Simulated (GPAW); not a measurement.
# Calculated records

```cif
data_srcl2
_symmetry_space_group_name_H-M 'Fm-3m'
_symmetry_Int_Tables_number 225
_cell_length_a 6.9767
_cell_length_b 6.9767
_cell_length_c 6.9767
_cell_angle_alpha 90.000
_cell_angle_beta 90.000
_cell_angle_gamma 90.000
_cell_volume 339.59
loop_
_atom_site_label
_atom_site_type_symbol
_atom_site_symmetry_multiplicity
_atom_site_Wyckoff_symbol
_atom_site_fract_x
_atom_site_fract_y
_atom_site_fract_z
_atom_site_occupancy
Sr1 Sr 4 a 0.00000 0.00000 0.00000 1
Cl1 Cl 8 c 0.25000 0.25000 0.75000 1
_calc_subject 'Dielectric function and optical constants of SrCl2'
_calc_method 'DFT, PBE, plane-wave PAW (GPAW data sets), scalar-relativistic, RPA, optical limit'
_calc_program 'GPAW 26.7.0'
_calc_settings 'response mesh 8×8×8, line width 0.15 eV, local field cutoff 50 eV, cutoff 500 eV, RPA kernel'
_calc_cost '1 run, 17 s in all on 1 thread of Arm Neoverse V1, shared host (the runs of this entry)'
_calc_notes 'Excitons and phonon-assisted transitions are missing; PBE gaps are as a rule too small, which pulls the onset down and ε∞ up. Distinct maxima of Im ε, read by a parabola through the highest points, lie at 7.66 eV (4.9), 9.70 eV (3.0), 11.73 eV (1.6) and 13.03 eV (1.5).'
_calc_electronic_dielectric_constant_eps_infinity_mean_over_x_y_and_z_by_symmetry_where_fewer_were_run_rpa '2.72'
_calc_main_peak_of_im_epsilon_first_axis '7.66 eV'
```

[Machine, clock and banner lines and Python warnings are left out of the logs.]

[Logs are printed without paths, hosts, clocks, repeated set-up lines and the standing remarks that a program may print on its own settings, such as how far it seeks lower states.]

[Hosts, paths, dates, database ids (printed as entryN), source tags and the programs' standing remarks are cut or masked in the printed files.]
